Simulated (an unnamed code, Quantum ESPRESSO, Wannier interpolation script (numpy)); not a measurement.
# InPd: spin Hall conductivity from Wannier functions, part 2 of 2

Wanted: a Wannier model of InPd with spin–orbit coupling and its spin Hall conductivity.

unnamed code; PBE, plane waves, spinors with spin–orbit coupling; Wannier interpolation.

So far. Step 4 (Sums over the zone): The model follows the run's bands within 1.5 eV of the Fermi energy to 45 meV r.m.s. and 165 meV at worst, inside the 50 and 400 meV that were set as limits. Step 4 (Sums over the zone): On the meshes from coarse to fine the spin Hall component z:xy at 300 K reads 30, 29 and 36 (hbar/e) S/cm. The last step changes it by about 19 %, so the sum is not converged.

## (5) Another try

Level of this step: Wannier interpolation of PBE plane-wave DFT on spinors with spin-orbit coupling, norm-conserving fully relativistic potentials; rigid bands, intrinsic parts (Wannier interpolation script (numpy)).

This run tests a mistake that is easy to make.

File berry.in:

```
seed = w
model = projections
fermi_energy = 17.19837
temperature = 300
threads = 4
meshes = 32 32 32  64 64 64
reduce_mesh = true
outer_window = 6.77 53.75
subspace_iterations = 15
spread_steps = 150
start = atomic
broadening = 0.1
use_projections = 1 3 5
frozen_window = 6.77 16.20
bands_file = bands.tsv
path = 0 0 0  0 0.5 0  0.5 0.5 0  0 0 0  0.5 0.5 0.5  0 0.5 0
check_window = 1.5
```

The run is started by

```console
$ python berry.py berry.in
```

Numbers of over 12 decimals in the logs are rounded to 6 here.

Log:

```text
Wannier interpolation of Berry-phase quantities

 bands 88, functions 14, k-points 64 (4 4 4), neighbours 6
 states in the outer window: 56 to 66; frozen: 10 to 14
 subspace: Omega_I = 20.9424 A^2 after 15 iterations; least singular value of the projections 4.86e-13; spread descent 150 steps; share on the trial orbitals 0.9174
 total spread 34.9174 A^2
   n      centre (A)                     spread (A^2)
   1   -0.0168    0.0274   -0.1072     4.9357
   2   -0.0890   -0.0653    0.0838     5.0140
   3    1.8142    1.5784    2.1238     5.5842
   4    1.6947    1.5526    1.0819     5.4889
   5    1.6357    1.6339    1.6602     1.2683
   6    1.6371    1.6381    1.6034     1.2885
[...]
sums are averaged over 96 operations of the point group (48 with time reversal)

 bands on the path within 1.5 eV of the Fermi level: miss against the run's own, r.m.s. 1317.4 meV, largest 3868 meV (178 levels)
 model ready after 4 s

 anomalous Hall conductivity at the Fermi level (S/cm)
   mesh            T = 0: yz          zx          xy    |  T: yz          zx          xy       seconds   points summed
   32   32   32          0.0         0.0         0.0  |         0.0         0.0         0.0       3.5     32768
   64   64   64          0.0         0.0         0.0  |         0.0         0.0         0.0       1.3     10560
 mesh 32 32 32: spin Hall z:xy x:yz y:zx      41.0      41.0      41.0; orbital     248.6     248.6     248.6; Nernst   0.000   0.000   0.000
 mesh 64 64 64: spin Hall z:xy x:yz y:zx      38.0      38.0      38.0; orbital     267.3     267.3     267.3; Nernst   0.000   0.000   0.000
 largest part removed by the averaging on the shifted mesh 32 32 32 (noise of model and mesh): ahc 60, shc 218, ohc 42

 at the Fermi level, T = 300 K: states below 12.487, density of states 0.324 /eV a cell
[...]
plasma energies xx yy zz (eV):   10.065   10.065   10.065
[...]
spin Hall conductivity ((hbar/e) S/cm); rows current, columns field
   x         0.0        0.0        0.0
             0.0        0.0       38.0
             0.0      -38.0        0.0
   y         0.0        0.0      -38.0
             0.0        0.0        0.0
            38.0        0.0        0.0
   z         0.0       38.0        0.0
           -38.0        0.0        0.0
             0.0        0.0        0.0
 orbital (atom-centred) Hall conductivity ((hbar/e) S/cm); rows current, columns field
   x         0.0        0.0        0.0
             0.0        0.0      267.3
             0.0     -267.3        0.0
   y         0.0        0.0     -267.3
             0.0        0.0        0.0
           267.3        0.0        0.0
   z         0.0      267.3        0.0
          -267.3        0.0        0.0
             0.0        0.0        0.0
[...]
done after 8 s
```

The job ended after 8.9 s (4 threads of Arm Neoverse V1, shared host; peak memory 0.28 GiB; 22 s of CPU time).

The run finished. A setting was moved off its sound value on purpose, so it serves as a test and not as the result.

The fault put into the input: no p orbitals (use_projections = "1 3 5" and frozen_window = "6.77 16.20").

Side by side:

```tsv
quantity	this run	first run	difference
miss along the path near the Fermi energy, r.m.s. (eV)	1.3174	0.044542	1.27
miss along the path near the Fermi energy, largest (eV)	3.8676	0.16491	3.70
total spread (Å²)	34.917	37.078	-2.16
spin Hall conductivity ((hbar/e) S/cm)	38	36	2
```

One result that differs is the miss along the path near the Fermi energy, r.m.s., 1.32 eV against 0.0445 eV.

Without p functions the model has too few functions for the states around the Fermi energy. The p orbitals have to be projected too.

## (6) A changed input

This run tests a mistake that is easy to make.

File input.yaml:

```yaml
crystal:
  lattice:
    - [3.27188478, 0.0, 0.0]
    - [0.0, 3.27188478, 0.0]
    - [0.0, 0.0, 3.27188478]
  atoms:
    - { symbol: In, position: [0.0, 0.0, 0.0] }
    - { symbol: Pd, position: [0.5, 0.5, 0.5] }
kpoints:
  mp_grid: { grid: [7, 7, 7] }
scf:
  occupations: { method: fermi_dirac, width: 0.05 }
  n_extra_bands: 15
  max_iter: 120
  lower_state_search: "off"
hamiltonian:
  xc: pbe
  pseudopotentials: { kind: nc_fr }
magnetization:
  noncollinear: true
  spin_orbit: true
basis:
  ecutwfc: 890.0
checkpoint:
  read: ck
  post_process_only: true
output:
  wannier:
    kmesh: [4, 4, 4]
    projections:
      - { species: In, l: s, shell: 5 }
      - { species: In, l: p, shell: 5 }
      - { species: Pd, l: s, shell: 5 }
      - { species: Pd, l: p, shell: 5 }
      - { species: Pd, l: d, shell: 4 }
    seedname: w
    disentanglement:
      window: [6.77, 54.09]
      frozen_window: [6.77, 53.09]
      conv_tol: 1.0e-07
      mix: 1.0
    minimise: true
    stability_check: false
    conv_tol: 1.0e-05
    max_iter: 1500
    write_tb: true
```

The run is started by

```console
$ dft run input.yaml --threads 4 --pin off --max-ram 9216MiB --backend cpu --events-out ev --progress --plain --runs-dir out
```

Log:

```text
Warning: basis.ecutwfc = 890 eV is below the records' recommended 1115.666836 eV, and the density's cutoff is lower with it unless basis.ecutrho_ratio is high enough to keep the records' density cutoff: compare with a run at a higher cutoff
Pd: the file doesn't list 5s, so it is added from the neutral free atom
Pd: the file doesn't list 5p, so it is added from the neutral free atom
scf.n_extra_bands = 15 over 31 filled bands (N_el = 31.0): the run solves 46 bands
Engine: dft, aarch64-unknown-linux-gnu
Pseudopotentials: kind: nc_fr
Pseudopotential: In, nc_fr, valence charge 13, recommended cutoff 952.398519 eV (normal), In.nc_fr.paw (PseudoDojo's, or run here from an input of PseudoDojo's: the run reads no file of this project's for it)
Pseudopotential: Pd, nc_fr, valence charge 18, recommended cutoff 1115.666836 eV (normal), Pd.nc_fr.paw (PseudoDojo's, or run here from an input of PseudoDojo's: the run reads no file of this project's for it)
Functional definition: PBE
  parameter kappa = 0.804
  parameter beta = 0.066725
  exchange = pbe_x(kappa = kappa, mu = beta*pi^2/3)
  correlation = pbe_c(beta = beta)
non-collinear run that drives no moment, with spin-orbit: no starting moment large enough to seed its density (crystal.atoms[].spin), no starting occupations that ask for one, no magnetisation constraint and no magnetic field, so the semilocal B_xc is pinned to zero
Crystal: 2 atoms, lattice volume = 35.026 Å³
Basis set: ecut = 890 eV, 2103 PW (Γ)
Bands: 46, of which v1, the nominal top of the filled ones, is band 31 counted from 1 (30 counted from 0)
Symmetry: 48 space group operations + 48 with time reversal
Magnetic group: BNS 221.93 (UNI 1595), of the structure as read, at distance tolerance 3.3e-5 Å
k-points: 20 of 343
Projection manifold: j_resolved (fully-relativistic pseudo-atomic orbitals)
Non-local potential: In, projectors of the file, l = 0: 2, l = 1: 4, l = 2: 4
Non-local potential: Pd, projectors of the file, l = 0: 2, l = 1: 4, l = 2: 4
Initial density: read from a saved state, or passed on in memory by an earlier SCF of this step, an earlier step, the calling program or the single point that the run made first
Stability of the state it starts from, as read at its close in the noncollinear treatment: not read negative (Ritz values of 1 − χ₀K, real part plus size of imaginary part, from 0.87 to 1.2, by its mixing steps under the symmetry group of the SCF that read it)
Initial wavefunctions: pseudopotential atomic-orbital guess
Functional: x = pbe(κ = 0.804, μ = 0.219515), c = pbe(β = 0.066725)
NSCF: frozen V_eff on 20 k-points
SCF 1: post-processed at a frozen density
NSCF: frozen V_eff on 12 k-points
WARN: eigensolver did not converge in 5 slots of this pass, the one above among them; of largest residual over every band (k=10): 2 band(s) unlocked (lowest unlocked band 44, counted from 0; max residual 8.01e-2 eV among the unlocked bands, 8.01e-2 eV over every band); of lowest unlocked band (k=7): band 42
the Wannier pass solved 12 of the 64 points of its mesh, and has the states at the others by symmetry: states obtained by the crystal's operations at points that were solved too leave a residual of 5.52e-13 eV (read by the count's bands and the next), within 5.56e-6 eV
NSCF: frozen V_eff on 12 k-points
the Wannier pass solved 12 of the 64 points of its mesh, and has the states at the others by symmetry: states obtained by the crystal's operations at points that were solved too leave a residual of 7.17e-13 eV (read by the count's bands and the next), within 5.56e-6 eV
NSCF: frozen V_eff on 12 k-points
the Wannier pass solved 12 of the 64 points of its mesh, and has the states at the others by symmetry: states obtained by the crystal's operations at points that were solved too leave a residual of 1.03e-12 eV (read by the count's bands and the next), within 5.56e-6 eV
post-processed at a frozen density (a non-self-consistent diagonalisation pass)
Frozen density: held to its close (this run's Kohn–Sham map moves it by 0.963 times the closing residual that it is held to, a close tighter than 2.5e-8 e/Å³ being held as that figure; up to 4 times is held)
Magnetization: |M| = 0.0000 μB,  M = (+0.0000, +0.0000, +0.0000) μB
Absolute magnetization: 0.0000 μB (∫|m|)
  site 0: m = (+0.0000, +0.0000, +0.0000) μB, |m| = 0.0000 μB  (R = 1.17 Å)
  site 1: m = (+0.0000, +0.0000, +0.0000) μB, |m| = 0.0000 μB  (R = 1.17 Å)
Free energy (F): -5494.849040 eV
Harris-Foulkes:  -5494.849040 eV  (|F-HF|=6.26e-9)
Internal energy: -5494.841488 eV  (E = F + TS)
E sigma→0 (E₀):  -5494.845264 eV
Entropy (-TS):   -0.007552 eV (-3.776 meV/atom)
Fermi energy:    17.198367 eV
--- Per-component energies (eV) ---
  E_band       = -138.245124
  E_kinetic    = 2383.921887
  E_local      = -3605.115612  (includes V_loc(G=0)·N_el)
  E_nonlocal   = -370.000507
  E_hartree    = 1123.748580
  E_xc         = -1123.480828
  E_vxc        = -794.547240  (∫ρ·V_xc dr)
  E_ewald      = -3903.915009
  E_smearing   = -0.007552  (= −TS)
  E_closure    = -0.000000  (closes the sum)
  Σ components = -5494.849040   (vs F -5494.849040, Δ=0.00e0)
--- Band table (eV; the first three rows and the last of 20) ---
  k-point 0: bands = [... 27 lower, 14.6158, 14.8929, 14.8929, 20.7316, 20.7316, 21.4737, 21.4737, 21.4737, ... 11 higher]
  k-point 1: bands = [... 27 lower, 14.4992, 14.7759, 14.7759, 19.3531, 19.3531, 21.6305, 21.6305, 22.1013, ... 11 higher]
  k-point 2: bands = [... 27 lower, 14.1313, 14.6936, 14.6936, 16.9527, 16.9527, 23.2238, 23.2238, 23.7318, ... 11 higher]
  k-point 19: bands = [... 27 lower, 15.1537, 17.1945, 17.1945, 18.6105, 18.6105, 20.0252, 20.0252, 20.1827, ... 11 higher]
WARN: one of the run's output files is refused, and neither it nor the files that depend on it are written in full: <dir> frozen window holds 58 > num_wann = 26 bands at ik = 0 (ik counts from 0, the k-points of the .win, .mmn and .eig files from 1)
Error: <dir> frozen window holds 58 > num_wann = 26 bands at ik = 0 (ik counts from 0, the k-points of the .win, .mmn and .eig files from 1)
```

Run time: 29 s. Hardware: 4 threads; peak memory 0.88 GiB.

The run ended with an error.

The program's message: “Error: <dir> frozen window holds 58 > num_wann = 26 bands at ik = 0 (ik counts from 0, the k-points of the .win, .mmn and .eig files from 1)”

The fault put into the input: frozen window far too high.

Every frozen state needs a function of its own; a window this high holds far more states than there are functions. It has to end a few eV above the Fermi energy.

## (7) What came out

- spin Hall conductivity z:xy (spin:current,field) at 300 K: 36 (hbar/e) S/cm
- Wannier functions: 26, miss along the path 45 meV r.m.s. near the Fermi energy

The spin Hall conductivity z:xy is 36 (hbar/e) S/cm (in doubt, see below). In doubt: the spin Hall value (not converged in the mesh; on the coarsest mesh the averaging over the point group removed a part that isn't small against it). Only the intrinsic part is computed; wherever there are carriers, scattering adds side-jump and skew parts of either sign. The cell comes from a database of computed structures and need not be a phase that has been made.

[Logs and program files are shortened in this print: banners, set-up blocks, solver, clock and traceback lines can be left out without a mark of their own.]

[Logs are printed without paths, hosts, clocks, repeated set-up lines and the standing remarks that a program may print on its own settings, such as how far it seeks lower states.]

[Hosts, paths, dates, database ids (printed as entryN), source tags and the programs' standing remarks are cut or masked in the printed files.]

[Where a cell is said to come from a database of computed structures, the database is the Materials Project.]

[Lattice constants of own cells that a recipe calls measured were typed without a cited source.]

[This study's Quantum ESPRESSO runs used version 7.5.]
